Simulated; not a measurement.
**SrHfO3 (Pm-3m): the gap up the ladder of methods**

What gap does each level of theory give for SrHfO3 (Pm-3m), and in what time?

Method: density functionals, hybrids and G0W0, plane waves, PAW.

Report form: the programs' logs are mostly left out.

In doubt: masses and optical values from hybrid runs of this build are listed as unsure (steps 7, 8), which bears on the screening that GW takes from such a start.

## 1. The structure

The structure is cubic, space group Pm-3m (No. 221). The conventional cell has a = 4.114 Å, b = 4.114 Å, c = 4.114 Å, α = 90.00°, β = 90.00°, γ = 90.00°. Sr has 12 O at 2.91 Å nearest. Hf has 6 O at 2.06 Å nearest. Nearest to O lie 2 Hf at 2.06 Å and 4 Sr at 2.91 Å. Farther neighbours and most contacts between anions are not listed.

The cell and positions come from the Crystallography Open Database and are kept as given unless a step says otherwise. Spin-orbit coupling is left out unless a step names it. The default PAW set here is soft_1. Its files were made with PBE; for other functionals the partial waves and projectors stay those of PBE.

## 2. LDA on the 6×6×6 mesh

Levels along a band path and on the mesh show where this functional puts the band edges.

This step: DFT, LDA, plane waves, PAW.

File input.yaml:

```yaml
crystal:
  lattice:
    - [4.1138, 0.0, 0.0]
    - [0.0, 4.1138, 0.0]
    - [0.0, 0.0, 4.1138]
  atoms:
    - { symbol: Sr, position: [0.5, 0.5, 0.5] }
    - { symbol: Hf, position: [0.0, 0.0, 0.0] }
    - { symbol: O, position: [0.5, 0.0, 0.0] }
    - { symbol: O, position: [0.0, 0.5, 0.0] }
    - { symbol: O, position: [0.0, 0.0, 0.5] }
kpoints:
  mp_grid: { grid: [6, 6, 6] }
  band_path:
    path:
      - [[0.0, 0.0, 0.0], [0.0, 0.5, 0.0], [0.5, 0.5, 0.0], [0.0, 0.0, 0.0], [0.5, 0.5, 0.5], [0.0, 0.5, 0.0]]
      - [[0.5, 0.5, 0.5], [0.5, 0.5, 0.0]]
    npoints: 10
hamiltonian:
  xc: lda
  pseudopotentials: { kind: paw, paw: { folder: "./paw" } }
scf:
  occupations: { method: fermi_dirac, width: 0.02 }
  n_extra_bands: 5
output:
  eigenvalues: true
  write_density: true
  write_potential: true
  elf: true
  volumetric_format: npy
```

The run is started by

```sh
$ dft run input.yaml --threads 3 --pin off --max-ram 92160MiB --backend cuda --events-out ev --progress --plain --runs-dir out --devices 1 --max-vram 13GiB
```

Elapsed: 3.7 s, on 1 × NVIDIA H100 80GB HBM3 (shared by 6 runs) with 3 threads of AMD EPYC 7R13 (Zen 3), shared host; peak memory 0.94 GiB.

Numbers from this step:

* filled bands: 27
* gap: 3.644 eV
* valence top at: R
* conduction bottom at: Γ
* least direct gap: 3.833 eV

Over mesh and path the gap is 3.644 eV, from k = (0.500, 0.500, 0.500) to k = Γ. The least direct gap found is 3.833 eV, at k = Γ. The program's warnings for this run: pseudo functional mismatch.

## 3. LDA+SOC on the 6×6×6 mesh

This run has two-component orbitals with spin-orbit coupling.

This step: DFT, LDA with spin-orbit coupling, plane waves, PAW.

input.yaml, the sections that differ from step 2:

```yaml
kpoints:
  mp_grid: { grid: [6, 6, 6] }
  band_path:
    path: [[0.0, 0.0, 0.0], [0.0, 0.5, 0.0], [0.5, 0.5, 0.0], [0.5, 0.5, 0.5]]
    npoints: 1
hamiltonian:
  xc: lda
  pseudopotentials: { kind: paw_fr, paw: { folder: "./paw" } }
scf:
  occupations: { method: fixed }
  n_extra_bands: 10
magnetization:
  noncollinear: true
  spin_orbit: true
# crystal, output: as in step 2
```

Wall time 14 s (1 × NVIDIA H100 80GB HBM3 (shared by 6 runs) with 3 threads); peak memory 1 GiB; 6.4 s of CPU time.

Numbers from this step:

| Property | Result |
| --- | --- |
| gap | 3.561 eV |
| valence top at | R |
| conduction bottom at | Γ |
| least direct gap | 3.650 eV |

Over mesh and listed points the gap is 3.561 eV, from k = (0.500, 0.500, 0.500) to k = Γ. The least direct gap found is 3.650 eV, at k = Γ. LDA+SOC against LDA: 3.561 − 3.644 = −0.083 eV, with the same mesh, set of files (read in its fully relativistic form for the spin-orbit run) and cutoff, and both edges at the same k points. The spin-orbit run sees mesh and listed points alone, so its gap is an upper bound: the coupling can move an edge off these points, and the change over the zone, its sign included where it is small, is not known. The program's warnings for this run: pseudo functional mismatch.

## 4. HSE06 on the 4×4×4 mesh

HSE06 mixes in a quarter of exact exchange at short range.

This step: DFT, HSE06, plane waves, PAW.

File input.yaml:

```yaml
crystal:
  lattice:
    - [4.1138, 0.0, 0.0]
    - [0.0, 4.1138, 0.0]
    - [0.0, 0.0, 4.1138]
  atoms:
    - { symbol: Sr, position: [0.5, 0.5, 0.5] }
    - { symbol: Hf, position: [0.0, 0.0, 0.0] }
    - { symbol: O, position: [0.5, 0.0, 0.0] }
    - { symbol: O, position: [0.0, 0.5, 0.0] }
    - { symbol: O, position: [0.0, 0.0, 0.5] }
kpoints:
  mp_grid: { grid: [4, 4, 4] }
  band_path:
    path: [[0.0, 0.0, 0.0], [0.0, 0.5, 0.0], [0.5, 0.5, 0.0], [0.5, 0.5, 0.5]]
    npoints: 1
hamiltonian:
  xc: hse06
  pseudopotentials: { kind: paw, paw: { folder: "./paw" } }
scf:
  occupations: { method: fixed }
  n_extra_bands: 5
output:
  eigenvalues: true
```

Run time: 28 s. Hardware: 1 × NVIDIA H100 80GB HBM3 (shared by 6 runs) with 3 threads; peak memory 1.1 GiB.

This step gave:

| Item | Value |
| --- | --- |
| gap | 5.368 eV |
| valence top at | R |
| conduction bottom at | Γ |
| least direct gap | 5.655 eV |
| exact-exchange fraction | 0.25 |

Over mesh and listed points the gap is 5.368 eV, from k = (0.500, 0.500, 0.500) to k = Γ. The least direct gap found is 5.655 eV, at k = Γ. HSE06 against LDA: 5.368 − 3.644 = +1.724 eV. The runs also differ in mesh (6×6×6 and 4×4×4), so how much of this comes from the functional alone is not known.

## 5. PBE0 on the 4×4×4 mesh

PBE0 mixes in a quarter of exact exchange at all distances.

This step: DFT, PBE0, plane waves, PAW.

Edit input.yaml of step 4 so:

```diff
@@ -17,3 +17,3 @@
 hamiltonian:
-  xc: hse06
+  xc: pbe0
   pseudopotentials: { kind: paw, paw: { folder: "./paw" } }
```

Wall time 26 s (1 × NVIDIA H100 80GB HBM3 (shared by 6 runs) with 3 threads); peak memory 1.1 GiB; 13 s of CPU time.

This step gave:

```yaml
gap: 6.124 eV
valence_top_at: R
conduction_bottom_at: Γ
least_direct_gap: 6.404 eV
exact_exchange_fraction: 0.25
```

Over mesh and listed points the gap is 6.124 eV, from k = (0.500, 0.500, 0.500) to k = Γ. The least direct gap found is 6.404 eV, at k = Γ. PBE0 against HSE06: 6.124 − 5.368 = +0.756 eV, with the same mesh, files and cutoff, and both edges at the same k points.

## 6. G0W0@LDA, 4×4×4 mesh, 551 empty bands, screening to 230 eV

G0W0 replaces the xc potential by a self-energy built once from the orbitals of the start. Levels are corrected in the window of bands that the input names, at points of the mesh.

This step: G0W0 on LDA, plane waves, PAW.

Edit input.yaml of step 5 so:

```diff
@@ -13,7 +13,4 @@
   mp_grid: { grid: [4, 4, 4] }
-  band_path:
-    path: [[0.0, 0.0, 0.0], [0.0, 0.5, 0.0], [0.5, 0.5, 0.0], [0.5, 0.5, 0.5]]
-    npoints: 1
 hamiltonian:
-  xc: pbe0
+  xc: lda
   pseudopotentials: { kind: paw, paw: { folder: "./paw" } }
@@ -21,4 +18,7 @@
   occupations: { method: fixed }
-  n_extra_bands: 5
-output:
-  eigenvalues: true
+gw:
+  n_empty_bands: 551
+  ecut_chi: 230.0
+  qp_bands: [v2, c2]
+  qp_kpoints: band_edges
+  screening: { model: contour_deformation }
```

Elapsed: 14 s, on 1 × NVIDIA H100 80GB HBM3 (shared by 6 runs) with 3 threads; peak memory 1.6 GiB.

Numbers from this step:

```yaml
bands_summed: 578
rpa_eps_infinity_on_this_mesh_eigenvalues: 4.422, 4.422, 4.422
plane_waves_in_the_screening_matrix: 515
g0w0_gap_over_the_corrected_points: 5.518 eV
k_of_the_valence_top: -0.5, -0.5, -0.5
k_of_the_conduction_bottom: 0, 0, 0
starting_gap_on_the_mesh: 3.639 eV
z_at_the_valence_top: 0.7496
z_at_the_conduction_bottom: 0.8249
least_direct_g0w0_gap_over_the_corrected_points: 5.795 eV
```

Over 7 of 10 irreducible mesh points the G0W0 gap is 5.518 eV, from k = (-0.500, -0.500, -0.500) to k = Γ. The LDA gap of this run on the mesh is 3.639 eV. The two states that bound the G0W0 gap lie that far apart at the start, so the correction of the gap is 5.518 − 3.639 = +1.879 eV. The program's warnings for this run: pseudo functional mismatch.

## 7. G0W0@HSE06, 4×4×4 mesh, 256 empty bands, screening to 138 eV

This step: G0W0 on HSE06, plane waves, PAW.

Edit input.yaml of step 6 so:

```diff
@@ -14,3 +14,3 @@
 hamiltonian:
-  xc: lda
+  xc: hse06
   pseudopotentials: { kind: paw, paw: { folder: "./paw" } }
@@ -19,4 +19,4 @@
 gw:
-  n_empty_bands: 551
-  ecut_chi: 230.0
+  n_empty_bands: 256
+  ecut_chi: 138
   qp_bands: [v2, c2]
```

Run time: 36 s. Hardware: 1 × NVIDIA H100 80GB HBM3 (shared by 6 runs) with 3 threads; peak memory 1.4 GiB; 25 s of CPU time.

Numbers from this step:

```yaml
bands_summed: 283
rpa_eps_infinity_on_this_mesh_eigenvalues: 3.447, 3.447, 3.447
plane_waves_in_the_screening_matrix: 251
g0w0_gap_over_the_corrected_points: 6.023 eV
k_of_the_valence_top: -0.5, -0.5, -0.5
k_of_the_conduction_bottom: 0, 0, 0
starting_gap_on_the_mesh: 5.368 eV
z_at_the_valence_top: 0.7911
z_at_the_conduction_bottom: 0.8535
least_direct_g0w0_gap_over_the_corrected_points: 6.315 eV
```

Over 6 of 10 irreducible mesh points the G0W0 gap is 6.023 eV, from k = (-0.500, -0.500, -0.500) to k = Γ. The HSE06 gap of this run on the mesh is 5.368 eV. The two states that bound the G0W0 gap lie that far apart at the start, so the correction of the gap is 6.023 − 5.368 = +0.655 eV. G0W0@HSE06 against G0W0@LDA with 283 bands (a further run, in the table below): 6.023 − 5.419 = +0.604 eV, with the same mesh, files and cutoffs, and both edges at the same k points.

## 8. G0W0@PBE0, 4×4×4 mesh, 256 empty bands, screening to 138 eV

This step: G0W0 on PBE0, plane waves, PAW.

Edit input.yaml of step 7 so:

```diff
@@ -14,3 +14,3 @@
 hamiltonian:
-  xc: hse06
+  xc: pbe0
   pseudopotentials: { kind: paw, paw: { folder: "./paw" } }
```

Elapsed: 44 s, on 1 × NVIDIA H100 80GB HBM3 (shared by 6 runs) with 3 threads; peak memory 1.4 GiB; 37 s of CPU time.

Numbers from this step:

| Property | Result |
| --- | --- |
| bands summed | 283 |
| RPA ε∞ on this mesh (eigenvalues) | 3.282, 3.282, 3.282 |
| plane waves in the screening matrix | 251 |
| G0W0 gap over the corrected points | 6.238 eV |
| k of the valence top | -0.5, -0.5, -0.5 |
| k of the conduction bottom | 0, 0, 0 |
| starting gap on the mesh | 6.124 eV |
| Z at the valence top | 0.8015 |
| Z at the conduction bottom | 0.8611 |
| least direct G0W0 gap over the corrected points | 6.532 eV |

Over 6 of 10 irreducible mesh points the G0W0 gap is 6.238 eV, from k = (-0.500, -0.500, -0.500) to k = Γ. The PBE0 gap of this run on the mesh is 6.124 eV. The two states that bound the G0W0 gap lie that far apart at the start, so the correction of the gap is 6.238 − 6.124 = +0.114 eV. G0W0@PBE0 against G0W0@HSE06 with 283 bands: 6.238 − 6.023 = +0.215 eV, with the same mesh, files and cutoffs, and both edges at the same k points.

## 9. All levels together

Each gap is the least one over the points named; times are wall times on shared hosts, not benchmarks. A G0W0 time includes the run's own self-consistent start. Runs with listed points see these and the mesh alone, so an edge that moves elsewhere is missed. Rows marked * are further runs, not shown as steps, whose inputs differ from the G0W0 step on the same start in the columns given; solver thresholds can differ too. Symmetry makes (0.500, 0.500, 0.500) and (-0.500, -0.500, -0.500) one point.

```
     level   mesh       files, cutoff  bands summed, screening                           points  gap (eV)               valence top  conduction bottom  least direct gap (eV)   time
       LDA  6×6×6  soft_1 PAW, 420 eV                        -                    mesh and path     3.644     (0.500, 0.500, 0.500)                  Γ                  3.833  3.7 s
   LDA+SOC  6×6×6  soft_1 PAW, 420 eV                        -           mesh and listed points     3.561     (0.500, 0.500, 0.500)                  Γ                  3.650   14 s
     HSE06  4×4×4  soft_1 PAW, 420 eV                        -           mesh and listed points     5.368     (0.500, 0.500, 0.500)                  Γ                  5.655   28 s
      PBE0  4×4×4  soft_1 PAW, 420 eV                        -           mesh and listed points     6.124     (0.500, 0.500, 0.500)                  Γ                  6.404   26 s
 G0W0@LDA*  4×4×4  soft_1 PAW, 420 eV               117, 69 eV  7 of 10 irreducible mesh points     5.390  (-0.500, -0.500, -0.500)                  Γ                  5.645   20 s
 G0W0@LDA*  4×4×4  soft_1 PAW, 420 eV              283, 138 eV  7 of 10 irreducible mesh points     5.419  (-0.500, -0.500, -0.500)                  Γ                  5.683   21 s
  G0W0@LDA  4×4×4  soft_1 PAW, 420 eV              578, 230 eV  7 of 10 irreducible mesh points     5.518  (-0.500, -0.500, -0.500)                  Γ                  5.795   14 s
G0W0@HSE06  4×4×4  soft_1 PAW, 420 eV              283, 138 eV  6 of 10 irreducible mesh points     6.023  (-0.500, -0.500, -0.500)                  Γ                  6.315   36 s
 G0W0@PBE0  4×4×4  soft_1 PAW, 420 eV              283, 138 eV  6 of 10 irreducible mesh points     6.238  (-0.500, -0.500, -0.500)                  Γ                  6.532   44 s
```

## 10. Outcome

```
LDA, over mesh and path                                           : 3.644 eV
LDA+SOC, over mesh and listed points                              : 3.561 eV
HSE06, over mesh and listed points                                : 5.368 eV
PBE0, over mesh and listed points                                 : 6.124 eV
G0W0@LDA (578 bands, 4×4×4), over 7 of 10 irreducible mesh points : 5.518 eV
G0W0@HSE06, over 6 of 10 irreducible mesh points                  : 6.023 eV
G0W0@PBE0, over 6 of 10 irreducible mesh points                   : 6.238 eV
known limits                                                      : finite bands, screening cutoff and k mesh; no spin-orbit coupling in G0W0
```

The rows run from 3.561 eV (LDA+SOC) to 6.238 eV (G0W0@PBE0). They differ in mesh, bands and screening cutoff of G0W0 and the points over which the gap was sought as well as in level, so only pairs that share these are like for like. LDA+SOC against LDA: 3.561 − 3.644 = −0.083 eV, with the same mesh, set of files (read in its fully relativistic form for the spin-orbit run) and cutoff, and both edges at the same k points. The spin-orbit run sees mesh and listed points alone, so its gap is an upper bound: the coupling can move an edge off these points, and the change over the zone, its sign included where it is small, is not known. PBE0 against HSE06: 6.124 − 5.368 = +0.756 eV, with the same mesh, files and cutoff, and both edges at the same k points. G0W0@HSE06 against G0W0@LDA with 283 bands: 6.023 − 5.419 = +0.604 eV, with the same mesh, files and cutoffs, and both edges at the same k points. G0W0@PBE0 against G0W0@HSE06 with 283 bands: 6.238 − 6.023 = +0.215 eV, with the same mesh, files and cutoffs, and both edges at the same k points. G0W0@LDA (578 bands, 4×4×4) moves the gap of its own start on the mesh by 5.518 − 3.639 = +1.879 eV, between the same two levels. Both edges that LDA shows over mesh and path lie at k points where levels were corrected. Levels at other points were not corrected, so a lower G0W0 gap elsewhere in the zone is not ruled out. G0W0@HSE06 moves the gap of its own start on the mesh by 6.023 − 5.368 = +0.655 eV, between the same two levels. Both edges that HSE06 shows over mesh and listed points lie at k points where levels were corrected. Levels at other points were not corrected, so a lower G0W0 gap elsewhere in the zone is not ruled out. G0W0@PBE0 moves the gap of its own start on the mesh by 6.238 − 6.124 = +0.114 eV, between the same two levels. Both edges that PBE0 shows over mesh and listed points lie at k points where levels were corrected. Levels at other points were not corrected, so a lower G0W0 gap elsewhere in the zone is not ruled out. What spin-orbit coupling does to the G0W0 levels was not computed, so no sum with the G0W0 gap is formed. For G0W0@LDA: from 117 bands and 69 eV to 578 bands and 230 eV the gap moves by 5.518 − 5.390 = +0.128 eV (rung by rung 5.390, 5.419, 5.518 eV); bands and screening cutoff rise together, so their parts are not told apart. A line in one over the bands through the two highest rungs gives 5.518 + (5.518 − 5.419) × 283 / (578 − 283) = 5.613 eV, and through the pair below 5.419 + (5.419 − 5.390) × 117 / (283 − 117) = 5.439 eV. The two differ by 0.174 eV, not under the 0.030 eV asked, so the law does not hold well over these rungs and the limit is not known. The other G0W0 rows are shown at one basis each (283 bands), so their distance from the limit is not known here. For G0W0@LDA (578 bands, 4×4×4): the program's warnings for this run: pseudo functional mismatch. For the further run with 117 bands on the 4×4×4 mesh, the program warns: pseudo functional mismatch. For the further run with 283 bands on the 4×4×4 mesh, the program warns: pseudo functional mismatch. The G0W0 runs are scalar-relativistic. This is the ideal cubic cell; tilts or off-centring, which many perovskites show locally, are not in it. No pair of G0W0 runs that differ in the mesh alone is shown (4×4×4 is a supercell whose nearest images lie 16 Å apart), so the error from the mesh is not known here. G0W0@LDA runs of this series with other atomic data on the same mesh, not shown as steps, give 5.429 eV (hard PAW, 930 eV, 283 bands, screening to 138 eV; the table's row with the same empty bands and screening cutoff has 5.419 eV); where bands and cutoffs differ too, the part of the files is not isolated.

[Paths, hosts, dates, memory and timing lines, banners, echoed tables and standing remarks are left out of the program output.]

[Logs are printed without paths, hosts, clocks, repeated set-up lines and the standing remarks that a program may print on its own settings, such as how far it seeks lower states.]

[Runs of the session that timed out or met a known fault of the program may be left out.]

[Cells called generated may have been cut or substituted from an entry of the Crystallography Open Database or the Materials Project.]

[Hosts, paths, dates, database ids (printed as entryN), source tags and the programs' standing remarks are cut or masked in the printed files.]

[Where an RPA ε∞ is given, it is that of the G0W0 mesh and is not shown converged in it. Names of k-points follow the symmetry that the program found, which can be lower than the space group named. Band edges on a path are those of the sampled points; other points can move an edge, and change direct to indirect where valleys lie close.]

[Hybrid gaps are those of their k-mesh and are not shown converged in it.]
